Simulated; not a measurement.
# Charge state −1 of Na_Mg in MgF2 (P4_2/mnm), part 2 of 2

Wanted: the geometry of Na_Mg at charge −1 in MgF2 (P4_2/mnm), and the states that it brings. We take a cell of 72 host atoms with 1 Mg taken out and 1 Na put in.

Plane-wave PAW DFT, PBEsol; relaxation and single points of a defect supercell at fixed charge in a uniform background.

So far: Set-up; Relaxing the atoms, PBEsol.

### Step 3. Single point on the relaxed structure

Level of this step: plane-wave PAW DFT, PBEsol; single point of a charged defect supercell on the structure relaxed with PBEsol; PAW set soft_1.

Defect states can disperse in a cell of this size, so the energy is taken again at a 2×2×2 shifted mesh, on the relaxed structure. This run also reports how far each state near the gap is spread.

The sampling is now a 2×2×2 shifted mesh.

The input, qm1.point/input.yaml:

```yaml
crystal:
  checkpoint: "../qm1.relax.run"
  host: checkpoint
total_charge: -1
basis:
  ecutwfc: 420
  xc_grid: 2
hamiltonian:
  xc: pbesol
  pseudopotentials: { kind: paw, paw: { folder: soft_1 }, xc_functional: pbe }
kpoints:
  mp_grid: { grid: [2, 2, 2], shift: [0.5, 0.5, 0.5] }
scf:
  occupations: { method: fermi_dirac, width: 0.01 }
  max_iter: 100
output:
  forces: true
  eigenvalues: true
  charged_corrections:
    epsilon: [2.03, 2.03, 2.06]
    static_epsilon: [5.73, 5.73, 4.84]
    defect_position: [0.5, 0.5, 0.666667]
  eigenstates: { localisation: true }
  populations: true
  band_densities: [{ bands: [v1, v1] }, { bands: [c1, c1] }]
  write_density: true
  write_potential: true
  volumetric_format: npy
checkpoint:
  read: "../qm1.relax.run"
  write: "../qm1.point.run"
  compress: false
  write_wavefunctions: false
  write_every: 100000
```

On the command line:

```console
$ dft run input.yaml --threads 4 --pin off --max-ram 15073MiB --backend cpu --events-out ev --progress --plain --runs-dir out
```

Numbers of over 12 decimals in the logs are rounded to 6 here.

Log:

```text
[...]
crystal.checkpoint: the structure is that of <dir>, a `relax` run, at its step 5: its result, under pbesol at a charge of -1 e; 72 atoms read, 0 with a starting moment; crystal.structure_sha256 for this input is
[...]
Crystal: 72 atoms, lattice volume = 791.292 Å³
Basis set: ecut = 420 eV, 15483 PW (Γ), exchange–correlation on 128×128×128 points (8 copies of the dense FFT grid, shifted against one another)
Bands: 360, of which v1, the nominal top of the filled ones, is band 288 counted from 1 (287 counted from 0)
Symmetry: 1 space group operations
[...]
k-points: 4 of 8 (time reversal used)
[...]
Stability of the state it starts from, as read at its close in the unpolarized treatment: not read negative (Ritz values of 1 − χ₀K, real part plus size of imaginary part, from 1.1 to 1.2, by its mixing steps under no symmetry)
[...]
iter 1 solved again at ethr=3.04e-8 eV; its pass at ethr=3.10e-3 eV (dr2=1.75e-4 eV) is discarded
[...]
SCF iter   3: F=-83986.244062 eV  HF=-83986.244062 eV  |F-HF|=5.37e-9  |Δ(HF+E_count)|=   5.21e-7  Δρ=2.08e-6  dr2=1.62e-8  ethr=1.74e-11  ⟨swp⟩=11.5  Hψ=9648  notcnv=0
SCF 1 converged in 3 iterations: F = -83986.244062 eV  dr2 = 1.62e-8
[...]
SCF converged after 3 iterations
Free energy (F): -83986.244062 eV
[...]
Internal energy: -83986.244062 eV  (E = F + TS)
E sigma→0 (E₀):  -83986.244062 eV
Fermi energy:    5.969123 eV
[...]
--- Forces (eV/Å), atoms counted from 1 ---
  atom   1  Mg    -0.00235097    -0.00067826    -0.00023233
  atom   2  Mg     0.00089506    -0.00080251    -0.00009195
  [... 12 atoms left out ...]
  atom  15  F      0.00104416    -0.00039739     0.00005683
  [... 12 atoms left out ...]
  atom  28  F     -0.00299676     0.00199752    -0.00007468
  [... 5 atoms left out ...]
  atom  34  F     -0.00268415     0.00179122     0.00120308
  [... 13 atoms left out ...]
  atom  48  F      0.00287655    -0.00263506     0.00120502
  [... 2 atoms left out ...]
  atom  51  F      0.00025307     0.00094702     0.00008376
  [... 2 atoms left out ...]
  atom  54  F      0.00140579    -0.00144983    -0.00058273
  [... 1 atom left out ...]
  atom  56  Mg     0.00090036     0.00035614     0.00295555
  [... 5 atoms left out ...]
  atom  62  Mg    -0.00002003    -0.00082267    -0.00387337
  [... 5 atoms left out ...]
  atom  68  Na    -0.00109602    -0.00000547    -0.00012377
  [... 2 atoms left out ...]
  atom  71  F      0.00010358     0.00088729    -0.00108327
  [... 1 atom left out ...]
  max |Σ_I F_I| component: 1.70e-5 eV/Å
[...]
F Makov-Payne    = n/a  (the rows are of the electrons' constant alone; dft place-levels tells what screens the charge)
[...]
--- Band table (eV) ---
[...]
[... further k-points left out ...]
--- Löwdin populations: 72 sites ---
  site symbol       q [e]
     0     Mg      8.3464
     1     Mg      8.3465
  [... 12 atoms left out ...]
    14      F      7.7789
  [... 12 atoms left out ...]
    27      F      7.7825
  [... 5 atoms left out ...]
    33      F      7.7825
  [... 13 atoms left out ...]
    47      F      7.7825
  [... 2 atoms left out ...]
    50      F      7.7758
  [... 2 atoms left out ...]
    53      F      7.7825
  [... 1 atom left out ...]
    55     Mg      8.3425
  [... 5 atoms left out ...]
    61     Mg      8.3425
  [... 5 atoms left out ...]
    67     Na      8.2405
  [... 2 atoms left out ...]
    70      F      7.7789
  [... 1 atom left out ...]
  spilling = 0.004294 (of n_electrons = 576.000000)
--- Band densities, each state counted as filled ---
  window                                       electrons  max residual (eV)  cut levels
  bands: [v1, v1]                               2.000000             1.8e-9           0
  bands: [c1, c1]                               2.000000             3.1e-4           0
```

Run time: 79 s. Hardware: 4 threads of Arm Neoverse V1, shared host; peak memory 4.9 GiB.

Reading the cycles: dr2 is the Hartree energy of the density residual (eV), the measure of convergence; HF is the Harris–Foulkes estimate of the energy, which meets the free energy F at convergence.

Under PBEsol at a 2×2×2 shifted mesh the largest force component on this structure is 0.00 eV/Å.

From eigenstates.tsv, first k-point; energies on the run's zero. The participation number counts the atoms that a state is spread over, of 72; bands count from 0.

| spin | band | energy (eV) | occupation | participation | largest share on | share |
| --- | --- | --- | --- | --- | --- | --- |
| both | 282 | 2.011 | 2.00 | 8.9 | F54 | 0.16 |
| both | 283 | 2.080 | 2.00 | 7.3 | F34 | 0.18 |
| both | 284 | 2.143 | 2.00 | 7.3 | F71 | 0.24 |
| both | 285 | 2.156 | 2.00 | 9.4 | F48 | 0.16 |
| both | 286 | 2.168 | 2.00 | 7.5 | F28 | 0.18 |
| both | 287 | 2.281 | 2.00 | 10.6 | F28 | 0.13 |
| both | 288 | 9.658 | 0.00 | 69.4 | F11 | 0.02 |
| both | 289 | 10.845 | 0.00 | 55.4 | F33 | 0.03 |
| both | 290 | 10.921 | 0.00 | 53.7 | F3 | 0.03 |
| both | 291 | 10.998 | 0.00 | 57.0 | F11 | 0.04 |
| both | 292 | 11.908 | 0.00 | 62.4 | F3 | 0.03 |

Under PBEsol at the first k-point of a 2×2×2 shifted mesh, the highest filled state is spread over 11 of 72 atoms, and the lowest empty one, 7.38 eV above it, is spread over 69 of 72 atoms.

Löwdin populations of the atoms near the centre, and their excess over far atoms of the same element, which can also hold differences between inequivalent host sites (the log counts sites from 0):

| atom | distance from the centre (Å) | electrons | excess |
| --- | --- | --- | --- |
| Na68 | 0.01 | 8.241 | - |
| F71 | 2.12 | 7.779 | 0.001 |
| F15 | 2.13 | 7.779 | 0.001 |
| F54 | 2.19 | 7.783 | 0.005 |
| F34 | 2.19 | 7.782 | 0.005 |
| F48 | 2.20 | 7.783 | 0.005 |
| F28 | 2.21 | 7.782 | 0.005 |
| Mg56 | 3.05 | 8.343 | -0.004 |

Smooth density of the highest filled band in the ab plane at fractional z = 0.667, through the centre, with atoms of Mg and F and Na within 0.45 Å of it.

Values in Å⁻³, 13 rows by 16 columns, each cell a mean:
```
0.00 0.00 0.00 0.00 0.00 0.00 0.00 0.00 0.00 0.00 0.00 0.00 0.00 0.00 0.00 0.00
0.00 0.00 0.00 0.00 0.00 0.02 0.01 0.00 0.00 0.00 0.00 0.00 0.00 0.01 0.00 0.00
0.00 0.00 0.00 0.00 0.00 0.01 0.01 0.00 0.00 0.00 0.01 0.00 0.00 0.00 0.00 0.00
0.00 0.00 0.01 0.00 0.00 0.00 0.00 0.00 0.00 0.04 0.17 0.01 0.00 0.00 0.00 0.00
0.00 0.01 0.02 0.01 0.00 0.00 0.00 0.00 0.00 0.03 0.23 0.21 0.02 0.00 0.00 0.00
0.00 0.00 0.00 0.00 0.00 0.00 0.00 0.00 0.00 0.00 0.02 0.03 0.01 0.00 0.00 0.00
0.00 0.00 0.00 0.00 0.00 0.00 0.00 0.00 0.00 0.00 0.00 0.00 0.00 0.00 0.00 0.00
0.00 0.00 0.00 0.00 0.04 0.08 0.00 0.00 0.00 0.00 0.00 0.00 0.00 0.01 0.00 0.00
0.00 0.00 0.00 0.01 0.09 0.32 0.12 0.01 0.00 0.00 0.00 0.00 0.00 0.02 0.02 0.00
0.00 0.00 0.00 0.00 0.00 0.06 0.05 0.00 0.00 0.00 0.00 0.00 0.00 0.00 0.00 0.00
0.00 0.00 0.01 0.00 0.00 0.00 0.00 0.00 0.00 0.01 0.02 0.00 0.00 0.00 0.00 0.00
0.00 0.00 0.00 0.00 0.00 0.00 0.00 0.00 0.00 0.00 0.01 0.01 0.00 0.00 0.00 0.00
0.00 0.00 0.00 0.00 0.00 0.00 0.00 0.00 0.00 0.00 0.00 0.00 0.00 0.00 0.00 0.00
```
Columns run along a (9.3 Å), rows up along b (9.3 Å). Atoms in or near the plane, at fractional coordinates: Mg at (0.00, 0.00), F at (0.34, 0.34), F at (0.15, 0.15), Mg at (0.00, 0.50), F at (0.35, 0.85), F at (0.15, 0.65), Mg at (0.50, 0.00), F at (0.85, 0.35), F at (0.65, 0.15), Na at (0.50, 0.50), F at (0.85, 0.85), F at (0.66, 0.66).

Smooth density of the lowest empty band in the ab plane at fractional z = 0.667, through the centre, with atoms of Mg and F and Na within 0.45 Å of it.

Ten steps, logarithmic in the rise over the least value, from '_' (0.03 × 1e-2 Å⁻³) to '@' (2.70 × 1e-2 Å⁻³), each cell a mean:
```
++==++**++++++============++==++**++++++============
++++****++++==::..::..--==++++**++++++==--..::..--==
++******++++----##%%++::++++**++++++++==..##@@##..==
++++++++++++--==@@@@**..==++++++++++==--..%%@@%%::==
++++++++++++==::++**--::==++++========--__==**==::==
++++==----====--::..::--======--::....::::::::::==++
++==..====..--==============--..--**==__--======++++
++::==%%@@++::============--::__**@@%%::--==++++++++
++--==%%@@++..==========----::__++##**..--==++++++**
++==::==++..::========--::::..____::..::==++++++**++
======------========--::..::__....::::--==++++**++==
++==++++++========----__==++::..----======++++++++++
++==++++++++==----::::__--==..::--============++====
++++**++++==--::..____..__..::--========::..::::--==
++**++++++==::::++++....::----========--__**%%**::==
++++++++++==..++%%%%==__----==========--..%%@@%%..==
++++++++====..==%%##--..--==============..**##++..==
++++==------::__..::..--======------====--::..::--++
++==::::--..::------========--..::--::--==++====++++
++--==%%%%==::====++++++++++--::##%%**..==++++++++++
++::++@@@@++::==++++++++++++----%%@@##..==++++******
++--::++**::--==++++++**++++==..++**--::==++++****++
==----::::--==++++++**++========--::--==++++****++==
++==++++++++++++++++++==++++==++++++++++++++++++==++
```
Columns run along a (9.3 Å), rows up along b (9.3 Å). Atoms in or near the plane, at fractional coordinates: Mg at (0.00, 0.00), F at (0.34, 0.34), F at (0.15, 0.15), Mg at (0.00, 0.50), F at (0.35, 0.85), F at (0.15, 0.65), Mg at (0.50, 0.00), F at (0.85, 0.35), F at (0.65, 0.15), Na at (0.50, 0.50), F at (0.85, 0.85), F at (0.66, 0.66).

Valence density in the ab plane at fractional z = 0.667, through the centre, with atoms of Mg and F and Na within 0.45 Å of it. It is the smooth field of the valence electrons, not physical close to the nuclei.

Values in e/Å³, 13 rows by 16 columns, each cell a mean:
```
 6  0  0  0  0  1  0  4  6  0  0  0  0  1  0  3
 0  0  0  0  1  7  4  0  0  0  0  0  1  7  4  0
 0  0  0  0  1  4  2  0  0  0  0  0  1  4  2  0
 0  1  3  1  0  0  0  0  0  1  3  2  0  0  0  0
 0  2  9  3  0  0  0  0  0  1  8  4  0  0  0  0
 3  0  1  0  0  0  0  2  3  0  1  0  0  0  0  2
14  1  0  0  0  0  0  7 12  1  0  0  0  0  0  8
 1  0  0  0  1  2  1  1  1  0  0  0  0  2  1  1
 0  0  0  0  2  9  3  0  0  0  0  0  1  8  4  0
 0  0  0  0  1  2  1  0  0  0  0  0  0  1  1  0
 0  2  7  2  0  0  0  0  0  1  7  3  0  0  0  0
 0  1  5  2  0  0  0  0  0  1  5  2  0  0  0  0
12  1  0  0  0  0  0  7 11  1  0  0  0  0  0  6
```
Columns run along a (9.3 Å), rows up along b (9.3 Å). Atoms in or near the plane, at fractional coordinates: Mg at (0.00, 0.00), F at (0.34, 0.34), F at (0.15, 0.15), Mg at (0.00, 0.50), F at (0.35, 0.85), F at (0.15, 0.65), Mg at (0.50, 0.00), F at (0.85, 0.35), F at (0.65, 0.15), Na at (0.50, 0.50), F at (0.85, 0.85), F at (0.66, 0.66).

From the caveats of place-levels on the PBEsol run of this state at a 2×2×2 shifted mesh, each cut to its opening words:

- charge −1: it parts from the run at its places by a charge that spreads by about 3.1 Å along one vector (1.6 Å or more is wide), by its potential at epsilon [2.03, 2.03, [...]

### Step 4. Outcome

```yaml
charge: −1
total_moment: none, the run has no spin polarisation
energy_gained_in_the_first_finished_relaxation_of_this_state_as_set_up: 1.60 eV, from the randomly displaced start
largest_displacement_from_the_ideal_sites: 0.20 Å
neighbours_of_na68: F 2.13, F 2.13, F 2.20, F 2.20, F 2.20, F 2.20 Å
move_of_na68_off_its_site: 0.00 Å
highest_filled_state_at_the_first_k_point: spread over 11 of 72 atoms
lowest_empty_state_at_the_first_k_point: 7.38 eV above it, spread over 69 of 72 atoms
```

At charge −1 the cell relaxes by 1.60 eV from its start (a figure that depends in part on that start) in its first finished relaxation; after the last one (PBEsol) atoms stand up to 0.20 Å from the ideal sites; at the first k-point the highest filled state is spread over 11 of 72 atoms and the lowest empty one lies 7.38 eV above it. place-levels (PBEsol) holds charge −1 at 0 μB, and puts (0/−1) at 0.43 eV above the valence top, with a gap of 6.89 eV. The energy fell by 1.601 eV from the randomly displaced start; against the sites as typed, F48 ends farthest off, by 0.20 Å, once the mean shift is taken out. Against a neutral run at the same places, place-levels reads the difference in charge as wide (3.06 Å where it is widest against the cell, wide from 1.59 Å); the carrier so read can be that of either run. Limits: PBEsol makes the gap too small and tends to spread out bound carriers.

[Logs are printed without paths, hosts, clocks, repeated set-up lines and the standing remarks that a program may print on its own settings, such as how far it seeks lower states.]

[Hosts, paths, dates, database ids (printed as entryN), source tags and the programs' standing remarks are cut or masked in the printed files.]

[A defect's name tells the site on which it was built; relaxed atoms can leave that site.]

[For some hosts the program warned that the k-mesh of the response run may be too coarse for force constants and the static dielectric constant; such warnings are not shown here.]
